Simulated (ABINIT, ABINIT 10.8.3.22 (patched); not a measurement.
# A GW run on RbBr (Fm-3m) in ABINIT, with inputs changed

Aim: change inputs of a GW run on RbBr (Fm-3m) and see what moves.

Main program and level: ABINIT 10.8.3.22 (patched build); PBE and many-body steps on it, plane waves.

The database entry behind the starting cell differs from later determinations by our own check (about 0.5 % short), so it need not match the best structure at ambient conditions.

## 1. The starting structure

Symmetry: Fm-3m, No. 225, cubic system. The conventional cell has a = 6.854 Å, b = 6.854 Å, c = 6.854 Å, α = 90.00°, β = 90.00°, γ = 90.00°. Nearest to Rb lie 6 Br at 3.43 Å. Nearest to Br lie 6 Rb at 3.43 Å. Farther neighbours and most contacts between anions are not listed.

The cell and positions come from the Crystallography Open Database and are kept as given unless a step says otherwise.

## 2. Screening, 4×4×4 mesh, 35 bands, screening to 87.1 eV

This step: ABINIT 10.8.3.22 (patched build); RPA screening on PBE, plane waves, norm-conserving pseudopotentials.

The RPA dielectric matrix is built and inverted for each q.

File run.abi:

```
acell 3*1.0 Angstrom
rprim 
  0.000000000000 3.427000000000 3.427000000000
  3.427000000000 0.000000000000 3.427000000000
  3.427000000000 3.427000000000 -0.000000000000
ntypat 2
znucl 37 35
natom 2
typat 1 2
xred 
  0.000000000000 0.000000000000 0.000000000000
  0.500000000000 0.500000000000 0.500000000000
pp_dirpath "pseudos"
pseudos "Rb.upf, Br.upf"
ecut 19
ngkpt 4 4 4
nshiftk 1
shiftk 0 0 0
kptopt 1
chksymbreak 0
istwfk *1
occopt 1
irdwfk 1
optdriver 3
nband 35
ecuteps 3.2
inclvkb 2
awtr 1
symchi 1
indata_prefix "in"
outdata_prefix "out"
tmpdata_prefix "tmp"
```

On the command line:

```sh
$ abinit run.abi > log
```

What it wrote:

```text
.Version 10.8.3.22 of ABINIT. v10.8.2 released Aug 2026.

 Symmetries : space group Fm -3 m (#225); Bravais cF (face-center cubic)
[... echo of the input left out ...]
== DATASET  1 ==================================================================
-   mpi_nproc: 1, omp_nthreads: -1 (-1 if OMP is not activated)

--- !DatasetInfo
iteration_state: {dtset: 1, }
dimensions: {natom: 2, nkpt: 8, mband: 35, nsppol: 1, nspinor: 1, nspden: 1, mpw: 2180, }
cutoff_energies: {ecut:  19.0, pawecutdg:  -1.0, }
electrons: {nelect:   1.60000000E+01, charge:   0.00000000E+00, occopt:   1.00000000E+00, tsmear:   1.00000000E-02, }

 SCREENING: Calculation of the susceptibility and dielectric matrices

 Based on a program developped by R.W. Godby, V. Olevano, G. Onida, and L. Reining.
 Incorporated in ABINIT by V. Olevano, G.-M. Rignanese, and M. Torrent.
.Using double precision arithmetic ; gwpc =  8

[... cell and pseudopotentials left out ...]
--------------------------------------------------------------------------------

 ==== K-mesh for the wavefunctions ====
 Number of points in the irreducible wedge :     8
[... list of points left out ...]
 Together with 48 symmetry operations and time-reversal symmetry
 yields    64 points in the full Brillouin Zone.

 ==== Q-mesh for the screening function ====
 Number of points in the irreducible wedge :     8
[... list of points left out ...]
 Together with 48 symmetry operations and time-reversal symmetry
 yields    64 points in the full Brillouin Zone.

 setmesh: FFT mesh size selected  =    25x   25x   25
          total number of points  =        15625

 vcoul_init : cutoff-mode = AUXILIARY_FUNCTION
 q-points for optical limit:   1
     1)      0.000010    0.000020    0.000030

- screening: taking advantage of time-reversal symmetry
- Maximum band index for partially occupied states nbvw = 8
- Remaining bands to be divided among processors   nbcw = 27
- Number of bands treated by each node ~27

 Number of electrons calculated from density =   16.0000; Expected =   16.0000
 average of density, n =  0.029454
 r_s =    2.0087
 omega_plasma =   16.5551 [eV]

 calculating chi0 at frequencies [eV] :
  1    0.000000E+00    0.000000E+00
  2    0.000000E+00    1.655507E+01

--------------------------------------------------------------------------------
  q-point number  1        q = ( 0.000000, 0.000000, 0.000000) [r.l.u.]
--------------------------------------------------------------------------------
[... chi0 elements left out ...]
 For q-point:  0.000010 0.000020 0.000030
  dielectric constant =   2.3535
  dielectric constant without local fields =   2.8253

  Average fulfillment of the sum rule on Im[epsilon] for q-point    1 :     51.06  [%]
[... wings left out ...]
  q-point number  2        q = ( 0.250000, 0.000000, 0.000000) [r.l.u.]
--------------------------------------------------------------------------------
[... chi0 elements left out ...]
  Average fulfillment of the sum rule on Im[epsilon] for q-point    2 :     77.41  [%]

 [... 6 further q-points ...]
```

It took 10 s on 1 MPI rank of Arm Neoverse V2, shared host; peak memory 0.14 GiB.

Numbers from this step:

```yaml
eps_infinity_with_local_fields_on_this_mesh_along_the_program_s_q_direction: 2.353
the_same_without_local_fields: 2.825
plasma_frequency: 16.56 eV
plane_waves_in_the_screening_matrix: 169
```

Local fields lower ε∞ by 17 %.

## 3. Base

The self-energy is evaluated for the states that the input lists, and the levels follow from it, in one-shot runs by the linearised quasiparticle equation.

This step: G0W0 on PBE, plane waves, norm-conserving pseudopotentials.

run.abi, as its differences from that of step 2:

```diff
@@ -23,8 +23,15 @@
 irdwfk 1
-optdriver 3
+optdriver 4
 nband 35
+gwcalctyp 0
+ecutsigx 19
+symsigma 1
+nkptgw 1
+kptgw 
+  0.0000000000 0.0000000000 0.0000000000
+bdgw 
+  6 12
 ecuteps 3.2
-inclvkb 2
-awtr 1
-symchi 1
+irdscr 1
+ppmodel 1
 indata_prefix "in"
```

On the command line:

```sh
$ abinit run.abi > log
```

What it wrote:

```text
.Version 10.8.3.22 of ABINIT. v10.8.2 released Aug 2026.

 Symmetries : space group Fm -3 m (#225); Bravais cF (face-center cubic)
[... echo of the input left out ...]
== DATASET  1 ==================================================================
-   mpi_nproc: 1, omp_nthreads: -1 (-1 if OMP is not activated)

--- !DatasetInfo
iteration_state: {dtset: 1, }
dimensions: {natom: 2, nkpt: 8, mband: 35, nsppol: 1, nspinor: 1, nspden: 1, mpw: 2180, }
cutoff_energies: {ecut:  19.0, pawecutdg:  -1.0, }
electrons: {nelect:   1.60000000E+01, charge:   0.00000000E+00, occopt:   1.00000000E+00, tsmear:   1.00000000E-02, }

 SIGMA: Calculation of the GW corrections

 Based on a program developped by R.W. Godby, V. Olevano, G. Onida, and L. Reining.
 Incorporated in ABINIT by V. Olevano, G.-M. Rignanese, and M. Torrent.
.Using double precision arithmetic ; gwpc =  8

[... cell and pseudopotentials left out ...]
--------------------------------------------------------------------------------

 ==== K-mesh for the wavefunctions ====
 Number of points in the irreducible wedge :     8
[... list of points left out ...]
 Together with 48 symmetry operations and time-reversal symmetry
 yields    64 points in the full Brillouin Zone.

 ==== Q-mesh for screening function ====
 Number of points in the irreducible wedge :     8
[... list of points left out ...]
 Together with 48 symmetry operations and time-reversal symmetry
 yields    64 points in the full Brillouin Zone.

 vcoul_init : cutoff-mode = AUXILIARY_FUNCTION
 q-points for optical limit:   1
     1)      0.000010    0.000020    0.000030
 setmesh: FFT mesh size selected  =    36x   36x   36
          total number of points  =        46656

 Number of electrons calculated from density =   16.0000; Expected =   16.0000
 average of density, n =  0.029454
 r_s =    2.0087
 omega_plasma =   16.5551 [eV]

 === KS Band Gaps ===
  >>>> For spin  1
   Minimum direct gap =   4.3636 [eV], located at k-point      :   0.0000  0.0000  0.0000
   Fundamental gap    =   4.3636 [eV], Top of valence bands at :   0.0000  0.0000  0.0000
                                       Bottom of conduction at :   0.0000  0.0000  0.0000
 SIGMA fundamental parameters:
 PLASMON POLE MODEL  1
 number of plane-waves for SigmaX                 2109
 number of plane-waves for SigmaC and W            169
 number of plane-waves for wavefunctions          2109
 number of bands                                    35
 number of independent spin polarizations            1
 number of spinorial components                      1
 number of k-points in IBZ                           8
 number of q-points in IBZ                           8
 number of symmetry operations                      48
 number of k-points in BZ                           64
 number of q-points in BZ                           64
 number of frequencies for dSigma/dE                 9
 frequency step for dSigma/dE [eV]                0.25
 number of omega for Sigma on real axis              0
 max omega for Sigma on real axis  [eV]           0.00
 zcut for avoiding poles [eV]                     0.10

 EPSILON^-1 parameters (SCR file):
 dimension of the eps^-1 matrix on file            169
 dimension of the eps^-1 matrix used               169
 number of plane-waves for wavefunctions          2109
 number of bands                                    35
 number of q-points in IBZ                           8
 number of frequencies                               2
 number of real frequencies                          1
 number of imag frequencies                          1

 matrix elements of self-energy operator (all in [eV])

 Perturbative Calculation

--- !SelfEnergy_ee
iteration_state: {dtset: 1, }
kpoint     : [   0.000,    0.000,    0.000, ]
spin       : 1
KS_gap     :    4.364
QP_gap     :    6.481
Delta_QP_KS:    2.118
data: !SigmaeeData |
     Band     E0 <VxcDFT>   SigX SigC(E0)      Z dSigC/dE  Sig(E)    E-E0       E
        6  -1.042 -12.668 -16.491   2.343   0.822  -0.217 -13.884  -1.216  -2.257
        7  -1.042 -12.668 -16.491   2.343   0.822  -0.217 -13.884  -1.216  -2.257
        8  -1.042 -12.668 -16.491   2.343   0.822  -0.217 -13.884  -1.216  -2.258
        9   3.322  -6.375  -2.894  -2.448   0.873  -0.145  -5.473   0.902   4.224
       10   6.243  -7.381  -3.248  -2.354   0.871  -0.149  -5.832   1.549   7.792
       11   6.243  -7.381  -3.248  -2.354   0.871  -0.149  -5.832   1.549   7.792
       12   6.243  -7.381  -3.248  -2.354   0.871  -0.149  -5.832   1.549   7.792

== END DATASET(S) ==============================================================
================================================================================

 -outvars: echo values of variables after computation  --------
           etotal      0.0000000000E+00
            nband          35
             nkpt           8
          spgroup         225
 [... the other variables as echoed above ...]

 Calculation completed.
```

Run time: 4.1 s. Hardware: 1 MPI rank; peak memory 0.16 GiB.

This step gave:

- G0W0 gap on the points computed: 6.481 eV
- starting gap on the mesh: 4.364 eV
- k of the valence top: 0, 0, 0
- k of the conduction bottom: 0, 0, 0
- Z at the valence top: 0.822
- Z at the conduction bottom: 0.873
- least direct G0W0 gap on the computed points: 6.481 eV

The gap on the mesh goes from 4.36 eV to 6.48 eV, a correction of +2.12 eV.

## 4. Exchange cutoff

run.abi, as its differences from that of step 3:

```diff
@@ -26,3 +26,3 @@
 gwcalctyp 0
-ecutsigx 19
+ecutsigx 2.9
 symsigma 1
```

On the command line:

```sh
$ abinit run.abi > log
```

What it wrote:

```text
.Version 10.8.3.22 of ABINIT. v10.8.2 released Aug 2026.

 Symmetries : space group Fm -3 m (#225); Bravais cF (face-center cubic)
[... echo of the input left out ...]
== DATASET  1 ==================================================================
-   mpi_nproc: 1, omp_nthreads: -1 (-1 if OMP is not activated)

--- !DatasetInfo
iteration_state: {dtset: 1, }
dimensions: {natom: 2, nkpt: 8, mband: 35, nsppol: 1, nspinor: 1, nspden: 1, mpw: 2180, }
cutoff_energies: {ecut:  19.0, pawecutdg:  -1.0, }
electrons: {nelect:   1.60000000E+01, charge:   0.00000000E+00, occopt:   1.00000000E+00, tsmear:   1.00000000E-02, }

 SIGMA: Calculation of the GW corrections

 Based on a program developped by R.W. Godby, V. Olevano, G. Onida, and L. Reining.
 Incorporated in ABINIT by V. Olevano, G.-M. Rignanese, and M. Torrent.
.Using double precision arithmetic ; gwpc =  8

[... cell and pseudopotentials left out ...]
--------------------------------------------------------------------------------

 ==== K-mesh for the wavefunctions ====
 Number of points in the irreducible wedge :     8
[... list of points left out ...]
 Together with 48 symmetry operations and time-reversal symmetry
 yields    64 points in the full Brillouin Zone.

 ==== Q-mesh for screening function ====
 Number of points in the irreducible wedge :     8
[... list of points left out ...]
 Together with 48 symmetry operations and time-reversal symmetry
 yields    64 points in the full Brillouin Zone.

 vcoul_init : cutoff-mode = AUXILIARY_FUNCTION
 q-points for optical limit:   1
     1)      0.000010    0.000020    0.000030
 setmesh: FFT mesh size selected  =    25x   25x   25
          total number of points  =        15625

 Number of electrons calculated from density =   16.0000; Expected =   16.0000
[...]
number of q-points in BZ                           64
 number of frequencies for dSigma/dE                 9
 frequency step for dSigma/dE [eV]                0.25
 number of omega for Sigma on real axis              0
 max omega for Sigma on real axis  [eV]           0.00
 zcut for avoiding poles [eV]                     0.10

 EPSILON^-1 parameters (SCR file):
 dimension of the eps^-1 matrix on file            169
 dimension of the eps^-1 matrix used               137
 number of plane-waves for wavefunctions          2109
 number of bands                                    35
 number of q-points in IBZ                           8
 number of frequencies                               2
 number of real frequencies                          1
 number of imag frequencies                          1

 matrix elements of self-energy operator (all in [eV])

 Perturbative Calculation

--- !SelfEnergy_ee
iteration_state: {dtset: 1, }
kpoint     : [   0.000,    0.000,    0.000, ]
spin       : 1
KS_gap     :    4.364
QP_gap     :    6.365
Delta_QP_KS:    2.001
data: !SigmaeeData |
     Band     E0 <VxcDFT>   SigX SigC(E0)      Z dSigC/dE  Sig(E)    E-E0       E
        6  -1.042 -12.668 -16.198   2.337   0.823  -0.216 -13.650  -0.982  -2.023
        7  -1.042 -12.668 -16.198   2.337   0.823  -0.216 -13.650  -0.982  -2.023
        8  -1.042 -12.668 -16.198   2.337   0.823  -0.216 -13.650  -0.982  -2.023
        9   3.322  -6.375  -2.754  -2.454   0.873  -0.145  -5.356   1.019   4.341
       10   6.243  -7.381  -3.086  -2.356   0.871  -0.148  -5.693   1.688   7.931
       11   6.243  -7.381  -3.086  -2.356   0.871  -0.148  -5.693   1.688   7.931
       12   6.243  -7.381  -3.086  -2.356   0.871  -0.148  -5.693   1.688   7.931

== END DATASET(S) ==============================================================
================================================================================

 -outvars: echo values of variables after computation  --------
           etotal      0.0000000000E+00
            nband          35
             nkpt           8
          spgroup         225
 [... the other variables as echoed above ...]

 Calculation completed.
```

It took 3.2 s on 1 MPI rank; peak memory 0.15 GiB.

This step gave:

```
G0W0 gap on the points computed              : 6.364 eV
starting gap on the mesh                     : 4.364 eV
k of the valence top                         : 0, 0, 0
k of the conduction bottom                   : 0, 0, 0
Z at the valence top                         : 0.823
Z at the conduction bottom                   : 0.873
least direct G0W0 gap on the computed points : 6.364 eV
```

## 5. Smaller part of the screening matrix

run.abi, as its differences from that of step 4:

```diff
@@ -26,3 +26,3 @@
 gwcalctyp 0
-ecutsigx 2.9
+ecutsigx 19
 symsigma 1
@@ -33,3 +33,3 @@
   6 12
-ecuteps 3.2
+ecuteps 1.6
 irdscr 1
```

On the command line:

```sh
$ abinit run.abi > log
```

What it wrote:

```text
.Version 10.8.3.22 of ABINIT. v10.8.2 released Aug 2026.

 Symmetries : space group Fm -3 m (#225); Bravais cF (face-center cubic)
[... echo of the input left out ...]
== DATASET  1 ==================================================================
-   mpi_nproc: 1, omp_nthreads: -1 (-1 if OMP is not activated)

--- !DatasetInfo
iteration_state: {dtset: 1, }
dimensions: {natom: 2, nkpt: 8, mband: 35, nsppol: 1, nspinor: 1, nspden: 1, mpw: 2180, }
cutoff_energies: {ecut:  19.0, pawecutdg:  -1.0, }
electrons: {nelect:   1.60000000E+01, charge:   0.00000000E+00, occopt:   1.00000000E+00, tsmear:   1.00000000E-02, }

 SIGMA: Calculation of the GW corrections

 Based on a program developped by R.W. Godby, V. Olevano, G. Onida, and L. Reining.
 Incorporated in ABINIT by V. Olevano, G.-M. Rignanese, and M. Torrent.
.Using double precision arithmetic ; gwpc =  8

[... cell and pseudopotentials left out ...]
--------------------------------------------------------------------------------

 ==== K-mesh for the wavefunctions ====
 Number of points in the irreducible wedge :     8
[... list of points left out ...]
 Together with 48 symmetry operations and time-reversal symmetry
 yields    64 points in the full Brillouin Zone.

 ==== Q-mesh for screening function ====
 Number of points in the irreducible wedge :     8
[... list of points left out ...]
 Together with 48 symmetry operations and time-reversal symmetry
 yields    64 points in the full Brillouin Zone.

 vcoul_init : cutoff-mode = AUXILIARY_FUNCTION
 q-points for optical limit:   1
     1)      0.000010    0.000020    0.000030
 setmesh: FFT mesh size selected  =    36x   36x   36
          total number of points  =        46656

 Number of electrons calculated from density =   16.0000; Expected =   16.0000
[...]
number of q-points in BZ                           64
 number of frequencies for dSigma/dE                 9
 frequency step for dSigma/dE [eV]                0.25
 number of omega for Sigma on real axis              0
 max omega for Sigma on real axis  [eV]           0.00
 zcut for avoiding poles [eV]                     0.10

 EPSILON^-1 parameters (SCR file):
 dimension of the eps^-1 matrix on file            169
 dimension of the eps^-1 matrix used                59
 number of plane-waves for wavefunctions          2109
 number of bands                                    35
 number of q-points in IBZ                           8
 number of frequencies                               2
 number of real frequencies                          1
 number of imag frequencies                          1

 matrix elements of self-energy operator (all in [eV])

 Perturbative Calculation

--- !SelfEnergy_ee
iteration_state: {dtset: 1, }
kpoint     : [   0.000,    0.000,    0.000, ]
spin       : 1
KS_gap     :    4.364
QP_gap     :    6.491
Delta_QP_KS:    2.128
data: !SigmaeeData |
     Band     E0 <VxcDFT>   SigX SigC(E0)      Z dSigC/dE  Sig(E)    E-E0       E
        6  -1.042 -12.668 -16.491   2.301   0.827  -0.209 -13.927  -1.259  -2.300
        7  -1.042 -12.668 -16.491   2.301   0.827  -0.209 -13.927  -1.259  -2.300
        8  -1.042 -12.668 -16.491   2.301   0.827  -0.209 -13.927  -1.259  -2.301
        9   3.322  -6.375  -2.894  -2.487   0.874  -0.144  -5.506   0.869   4.191
       10   6.243  -7.381  -3.248  -2.399   0.871  -0.148  -5.870   1.511   7.754
       11   6.243  -7.381  -3.248  -2.399   0.871  -0.148  -5.870   1.511   7.754
       12   6.243  -7.381  -3.248  -2.399   0.871  -0.148  -5.870   1.511   7.754

== END DATASET(S) ==============================================================
================================================================================

 -outvars: echo values of variables after computation  --------
           etotal      0.0000000000E+00
            nband          35
             nkpt           8
          spgroup         225
 [... the other variables as echoed above ...]

 Calculation completed.
```

Run time: 2.3 s. Hardware: 1 MPI rank; peak memory 0.14 GiB.

This step gave:

```
G0W0 gap on the points computed              : 6.491 eV
starting gap on the mesh                     : 4.364 eV
k of the valence top                         : 0, 0, 0
k of the conduction bottom                   : 0, 0, 0
Z at the valence top                         : 0.827
Z at the conduction bottom                   : 0.874
least direct G0W0 gap on the computed points : 6.491 eV
```

## 6. No symmetry in the self-energy

run.abi, as its differences from that of step 5:

```diff
@@ -27,3 +27,3 @@
 ecutsigx 19
-symsigma 1
+symsigma 0
 nkptgw 1
@@ -33,3 +33,3 @@
   6 12
-ecuteps 1.6
+ecuteps 3.2
 irdscr 1
```

On the command line:

```sh
$ abinit run.abi > log
```

What it wrote:

```text
.Version 10.8.3.22 of ABINIT. v10.8.2 released Aug 2026.

 Symmetries : space group Fm -3 m (#225); Bravais cF (face-center cubic)
[... echo of the input left out ...]
== DATASET  1 ==================================================================
-   mpi_nproc: 1, omp_nthreads: -1 (-1 if OMP is not activated)

--- !DatasetInfo
iteration_state: {dtset: 1, }
dimensions: {natom: 2, nkpt: 8, mband: 35, nsppol: 1, nspinor: 1, nspden: 1, mpw: 2180, }
cutoff_energies: {ecut:  19.0, pawecutdg:  -1.0, }
[...]
10   6.243  -7.381  -3.248  -2.353   0.871  -0.149  -5.832   1.549   7.792
       11   6.243  -7.381  -3.248  -2.354   0.871  -0.149  -5.832   1.549   7.792
       12   6.243  -7.381  -3.248  -2.354   0.871  -0.149  -5.832   1.548   7.792

== END DATASET(S) ==============================================================
================================================================================

 -outvars: echo values of variables after computation  --------
           etotal      0.0000000000E+00
            nband          35
             nkpt           8
          spgroup         225
 [... the other variables as echoed above ...]

 Calculation completed.
```

Run time: 21 s. Hardware: 1 MPI rank; peak memory 0.16 GiB.

This step gave:

* G0W0 gap on the points computed: 6.481 eV
* starting gap on the mesh: 4.364 eV
* k of the valence top: 0, 0, 0
* k of the conduction bottom: 0, 0, 0
* least direct G0W0 gap on the computed points: 6.481 eV

Against G0W0 in ABINIT (4×4×4 mesh, 35 bands, screening to 87.1 eV, Godby-Needs plasmon pole), the gap moves by +0.000 eV.

(Part 1 of 2 ends here.)

[Paths, hosts, dates, memory and timing lines, banners, echoed tables and standing remarks are left out of the program output.]

[Logs are printed without paths, hosts, clocks, repeated set-up lines and the standing remarks that a program may print on its own settings, such as how far it seeks lower states.]

[Runs of the session that timed out or met a known fault of the program may be left out.]

[Hosts, paths, dates, database ids (printed as entryN), source tags and the programs' standing remarks are cut or masked in the printed files.]

[G0W0 gaps are taken among the corrected bands and points alone; a level outside them can change the order at an edge.]

[Where the unnamed code stands beside ABINIT at settings called matched, ABINIT's density can come from a denser mesh and the files from another edition; pairs whose starting gaps differed by over 0.03 eV were left out, so agreement reads better than it is.]
